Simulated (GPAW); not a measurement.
RbBH4 (C222):

```cif
data_structure
_symmetry_space_group_name_H-M 'P 1'
_symmetry_Int_Tables_number 1
_cell_length_a 3.7140
_cell_length_b 3.7140
_cell_length_c 3.9098
_cell_angle_alpha 90.000
_cell_angle_beta 90.000
_cell_angle_gamma 92.548
_cell_volume 53.88
loop_
_atom_site_label
_atom_site_type_symbol
_atom_site_fract_x
_atom_site_fract_y
_atom_site_fract_z
_atom_site_occupancy
Rb1 Rb 0.00000 0.00000 0.00000 1
B1 B 0.50000 0.50000 0.50000 1
H1 H 0.50100 0.74100 0.32700 1
H2 H 0.49900 0.25900 0.32700 1
H3 H 0.25900 0.49900 0.67300 1
H4 H 0.74100 0.50100 0.67300 1
```

Q: How large are the leading components of χ(2) far below the gap, by density functional theory with LDA, without spin-orbit coupling?

A: By program:

```json
{"component": "xyz", "GPAW, LDA, without local fields, mesh 6×6×6 (pm/V)": "1.0"}
{"component": "yxz", "GPAW, LDA, without local fields, mesh 6×6×6 (pm/V)": "1.0"}
{"component": "zxy", "GPAW, LDA, without local fields, mesh 6×6×6 (pm/V)": "1.1"}
```

Sizes are given without sign. The space group C222 has no centre of inversion. A semilocal gap that is too small makes χ(2) too large.

Measured cost of this study's runs, whether or not they are used above (GPAW, LDA, RbBH4, 6 atoms, cutoff 450 eV), all on 1 thread of Intel Xeon Platinum 8488C (Sapphire Rapids), shared host:

| run | k-mesh | wall time |
| --- | --- | --- |
| SCF | 6×6×6 | 11 s |
| states at fixed density | 8×8×8 | 44 s |
| states and momentum matrix elements | 6×6×6 | 59 s |
| second-harmonic response | 6×6×6 | 37 s |

Each time is that of one step. Some steps read the files of earlier runs, which need not all be listed here.

[Logs are printed without paths, hosts, clocks, repeated set-up lines and the standing remarks that a program may print on its own settings, such as how far it seeks lower states.]
